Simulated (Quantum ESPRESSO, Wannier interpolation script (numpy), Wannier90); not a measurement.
# MnAu: intrinsic Hall effects, part 2 of 2

Wanted: a Wannier model of MnAu with spin–orbit coupling, checked against the run, and its Hall response.

Quantum ESPRESSO and Wannier90; PBE, plane waves, spinors with spin–orbit coupling; Wannier interpolation.

So far. Step 9 (Interpolation on dense meshes): On the meshes from coarse to fine the spin Hall component z:xy at 300 K reads 69, 66 and 70 (hbar/e) S/cm. The last step changes it by about 5 %.

## 9. Interpolation on dense meshes (continued)

Sign(Ω) log10(1 + |Ω|/Å²), Ω along z of the filled states over k along [0.0, 1.0, 0.0] and k along [0.0, 0.0, 1.0].

Values, 12 rows by 16 columns, each cell a mean:
```
 0.16  0.14  0.07 -0.04 -0.09 -0.12 -0.16 -0.18 -0.18 -0.16 -0.12 -0.09 -0.04  0.07  0.14  0.16
 0.02  0.54  0.13  0.03 -0.07 -0.12 -0.15 -0.17 -0.17 -0.15 -0.12 -0.07  0.03  0.13  0.54  0.02
-0.10  0.08 -0.18 -0.12 -0.07 -0.11 -0.11  0.02  0.02 -0.11 -0.11 -0.07 -0.12 -0.18  0.08 -0.10
-0.08 -0.05  0.09  0.03  0.00 -0.04 -0.08 -0.11 -0.11 -0.08 -0.04  0.00  0.03  0.09 -0.05 -0.08
-0.08 -0.14  0.07  0.05  0.03  0.00 -0.02 -0.04 -0.04 -0.02  0.00  0.03  0.05  0.07 -0.14 -0.08
-0.08 -0.15 -0.03  0.03  0.04  0.03  0.02  0.01  0.01  0.02  0.03  0.04  0.03 -0.03 -0.15 -0.08
-0.08 -0.15 -0.03  0.03  0.04  0.03  0.02  0.01  0.01  0.02  0.03  0.04  0.03 -0.03 -0.15 -0.08
-0.08 -0.14  0.07  0.05  0.03  0.00 -0.02 -0.04 -0.04 -0.02  0.00  0.03  0.05  0.07 -0.14 -0.08
-0.08 -0.05  0.09  0.03  0.00 -0.04 -0.08 -0.11 -0.11 -0.08 -0.04  0.00  0.03  0.09 -0.05 -0.08
-0.10  0.08 -0.18 -0.12 -0.07 -0.11 -0.11  0.02  0.02 -0.11 -0.11 -0.07 -0.12 -0.18  0.08 -0.10
 0.02  0.54  0.13  0.03 -0.07 -0.12 -0.15 -0.17 -0.17 -0.15 -0.12 -0.07  0.03  0.13  0.54  0.02
 0.16  0.14  0.07 -0.04 -0.09 -0.12 -0.16 -0.18 -0.18 -0.16 -0.12 -0.09 -0.04  0.07  0.14  0.16
```
Columns: k along [0.0, 1.0, 0.0] from -0.5 to 0.5; rows upwards: k along [0.0, 0.0, 1.0] from -0.5 to 0.5.

Touching points found near the Fermi energy:

| k1 | k2 | k3 | lower band of the model | E - EF (eV) | Chern number (0: line or unresolved) |
| --- | --- | --- | --- | --- | --- |
| 0.3342 | 0.3342 | 0.3648 | 18 | -0.048 | 0 |
| -0.4197 | -0.3913 | 0 | 19 | 0.186 | 0 |
| -0.3461 | -0.2027 | 0.5 | 18 | 0.121 | 0 |
| -0.2027 | -0.3461 | -0.5 | 18 | 0.121 | 0 |
| 0.3983 | 0.3983 | 0.2166 | 18 | -0.118 | -1 |
| 0.3983 | -0.3983 | 0.2166 | 18 | -0.118 | -1 |
| -0.3983 | 0.3983 | 0.2166 | 18 | -0.118 | -1 |
| -0.3342 | -0.3342 | -0.3648 | 18 | -0.048 | 0 |
| 0.2774 | 0.2848 | 0.5 | 18 | 0.198 | 0 |
| 0.2848 | 0.2774 | 0.5 | 18 | 0.198 | 0 |
| -0.5 | -0.5 | -0.0525 | 19 | -0.172 | 1 |
| -0.5 | 0.5 | 0.0525 | 19 | -0.172 | -1 |
| -0.3983 | -0.3983 | -0.2166 | 18 | -0.118 | 1 |
| -0.3342 | 0.3342 | 0.3648 | 18 | -0.048 | 0 |
| 0.3342 | -0.3342 | 0.3648 | 18 | -0.048 | 0 |
| 0.3983 | 0.3983 | -0.2166 | 18 | -0.118 | 1 |
| -0.2685 | -0.2932 | 0.5 | 18 | 0.196 | 0 |

Lorentzian half width 0.05 eV; sound only where both levels lie in the frozen window. Interband conductivity against photon energy:

| photon energy (eV) | Re xx = Re yy (S/cm) | Re zz (S/cm) | Re xy (S/cm) | Im xy (S/cm) |
| --- | --- | --- | --- | --- |
| 0.0000 | 2315 | 2490 | -206 | 0 |
| 0.2500 | 3757 | 3503 | -393 | -99 |
| 0.5000 | 3701 | 2904 | -160 | -423 |
| 0.7500 | 2107 | 1852 | 60 | -235 |
| 1.0000 | 1392 | 1261 | 92 | -133 |
| 1.2500 | 1119 | 1027 | 80 | -51 |
| 1.5000 | 1070 | 1051 | 21 | -4 |
| 1.7500 | 1338 | 1295 | -25 | -32 |
| 2.0000 | 1862 | 1887 | -36 | -61 |
| 2.2500 | 2240 | 2205 | -35 | -118 |
| 2.5000 | 2409 | 2451 | 64 | -137 |
| 2.7500 | 2652 | 2846 | 60 | -83 |
| 3.0000 | 3080 | 2987 | 76 | -49 |
| 3.2500 | 3694 | 3311 | 53 | -50 |
| 3.5000 | 3654 | 3634 | 35 | -75 |
| 3.7500 | 3569 | 3527 | 35 | -136 |
| 4.0000 | 3997 | 3743 | 77 | -314 |
| 4.2500 | 4548 | 4242 | 691 | -171 |
| 4.5000 | 5517 | 5132 | 632 | 332 |
| 4.7500 | 5956 | 6449 | 78 | 648 |
| 5.0000 | 6818 | 6818 | -13 | 180 |
| 5.2500 | 6607 | 8305 | 24 | 552 |
| 5.5000 | 5837 | 6265 | -316 | 478 |
| 5.7500 | 4812 | 5102 | -520 | 128 |
| 6.0000 | 4065 | 4318 | -490 | -61 |

## 10. Spin Hall conductivity by postw90

postw90 gives one component by its own formula, as a check of size and sign.

Contents of w.win:

```
(the same file with)
berry = true
berry_task = shc
shc_method = qiao
berry_kmesh = 20 20 20
shc_alpha = 2
shc_beta = 3
shc_gamma = 1
kubo_adpt_smr = false
kubo_smr_fixed_en_width = 0.05
fermi_energy_min = 16.0997
fermi_energy_max = 18.0997
fermi_energy_step = 0.1
```

On the command line:

```sh
OMP_NUM_THREADS=1 mpirun -n 4 postw90.x w > shc.out
```

The component asked for, x:yz, has its spin off the axis of the moments.

T = 0 K, mesh [20, 20, 20]. Table of spin Hall conductivity, x:yz by shift of the Fermi energy, zero at the Fermi energy typed for the model:

```csv
shift of the Fermi energy (eV),"spin Hall conductivity, x:yz ((hbar/e) S/cm)"
-1.000,155
-0.900,142
-0.800,116
-0.700,15
-0.600,-26.2
-0.500,-65.6
-0.400,-45.5
-0.300,-53.4
-0.200,-15.6
-0.100,240
0.000,8.6
0.100,18.6
0.200,-122
0.300,266
0.400,-26.4
0.500,78.5
0.600,592
0.700,365
0.800,228
0.900,788
1.000,816
```

The scan is centred on the Fermi energy typed for the model. At zero temperature and on this coarse mesh it is a rough check: at zero shift it gives 8.6, and the dense sum at 300 K gave 176 for this component, at a Fermi energy moved by +26 meV. The two also damp close pairs of states differently (0.05 and 0.02 eV), which matters where spin–orbit splittings are that small.

## 11. Size in conductance quanta

The volume an atom is 16.83 Å³, and its cube root, d = 2.56 Å, serves as a length scale. One conductance quantum over that length gives (e²/h)/d = 3.874×10⁻⁵ S / 2.56×10⁻⁸ cm = 1513 S/cm. The computed -199 S/cm is -0.13 of that. For a sample with a resistivity of 50 μΩ cm (σ = 2×10⁴ S/cm, a value assumed for the example) the Hall angle would be -199/20000 = -0.99 %.

## 12. Results

* state: ferromagnetic
* anomalous Hall conductivity at 300 K (yz, zx, xy): 0, 0, -199 S/cm
* anomalous Nernst conductivity at 300 K: 0, 0, 0.32 A/(m K), in doubt
* spin Hall conductivity z:xy (spin:current,field) at 300 K: 70 (hbar/e) S/cm
* Wannier functions: 36, miss along the path 14 meV r.m.s. near the Fermi energy

What this shows: At 300 K the intrinsic Hall conductivity along the spin axis is -199 S/cm. The spin Hall conductivity z:xy is 70 (hbar/e) S/cm, a small value. In doubt: the Nernst value (not converged in the mesh; not checked against a second model). A shift of the Fermi energy by ±0.1 eV moves the largest component between -208 and -162 S/cm. The curvature on the map reaches about 26 Å². The search found 7 touching points with a Chern number within 0.2 eV of the Fermi energy; their charges sum to -1, so the list is not whole. In the results only the spin Hall component with the spin along the moments is given; where spin–orbit splittings are small, it also hangs on the damping of close pairs (0.02 eV here). Only the intrinsic part is computed; wherever there are carriers, scattering adds side-jump and skew parts of either sign. The typed magnetic state was kept; it was not shown to be the lowest, and a real sample may order otherwise. The cell comes from a database of computed structures and need not be a phase that has been made.

[Logs and program files are shortened in this print: banners, set-up blocks, solver, clock and traceback lines can be left out without a mark of their own.]

[Logs are printed without paths, hosts, clocks, repeated set-up lines and the standing remarks that a program may print on its own settings, such as how far it seeks lower states.]

[Hosts, paths, dates, database ids (printed as entryN), source tags and the programs' standing remarks are cut or masked in the printed files.]

[Where a cell is said to come from a database of computed structures, the database is the Materials Project.]

[Lattice constants of own cells that a recipe calls measured were typed without a cited source.]

[This study's Quantum ESPRESSO runs used version 7.5.]
